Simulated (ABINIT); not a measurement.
Two runs on GaN (F-43m).

```
Ga N
1.0
     0.00000    2.25350    2.25350
     2.25350    0.00000    2.25350
     2.25350    2.25350    0.00000
Ga N
1 1
Direct
  0.00000 0.00000 0.00000
  0.75000 0.75000 0.75000
```

The cell and positions are those that the Materials Project relaxed with its own functionals (PBE, PBE+U or r2SCAN), kept fixed. This is not the form that GaN usually takes at ambient conditions.

The first (ABINIT, G0W0 on PBE, norm-conserving files, 6×6×6 mesh, 118 bands, screening to 217.7 eV, Godby-Needs plasmon pole) moved the gap on the mesh from 1.75 eV to 2.59 eV.

What gap does the second give (ABINIT, self-consistent COHSEX on PBE, norm-conserving files, 6×6×6 mesh, 118 bands, screening to 217.7 eV, static, carried to self-consistency)?

4.35 eV, that is +1.75 eV from the first. The static self-energy lacks the factor Z, and iterating it weakens the screening, so it overshoots.

In the updated screening the q = 0 part is built from Kohn-Sham bands under a rigid shift, the other q from the quasiparticle levels.

The many-body steps are scalar-relativistic: spin-orbit coupling is not in them.

Wall times in the study that this comes from, which may hold more runs than are used here (ABINIT, PBE, GaN, 2 atoms, cutoff 45 Ha), all on 8 MPI ranks of Intel Xeon 6975P-C (Granite Rapids), shared host:

| run | k-mesh | bands | screening cutoff | frequencies | runs | wall time |
| --- | --- | --- | --- | --- | --- | --- |
| SCF | 8×8×8 | – | – | – | 1 | 7.5 s |
| states at fixed density | 6×6×6 | 126 | – | – | 1 | 12 s |
| screening | 6×6×6 | 118 | 8 Ha | plasmon pole | 1 | 43 s |
| G0W0 self-energy | 6×6×6 | 118 | 8 Ha | plasmon pole | 1 | 4.5 s |
| self-consistent COHSEX self-energy, one cycle | 6×6×6 | 118 | 8 Ha | – | 7 | 2 to 2.1 min each |
| screening, one cycle | 6×6×6 | 118 | 8 Ha | – | 12 | 3.3 to 34 s each |

Each time is that of one step. Some steps read the files of earlier runs, which need not all be listed here.

[Paths, hosts, dates, memory and timing lines, banners, echoed tables and standing remarks are left out of the program output.]

[Logs are printed without paths, hosts, clocks, repeated set-up lines and the standing remarks that a program may print on its own settings, such as how far it seeks lower states.]

[Runs of the session that timed out or met a known fault of the program may be left out.]

[Hosts, paths, dates, database ids (printed as entryN), source tags and the programs' standing remarks are cut or masked in the printed files.]

[G0W0 gaps are taken among the corrected bands and points alone; a level outside them can change the order at an edge.]

[Where the unnamed code stands beside ABINIT at settings called matched, ABINIT's density can come from a denser mesh and the files from another edition; pairs whose starting gaps differed by over 0.03 eV were left out, so agreement reads better than it is.]
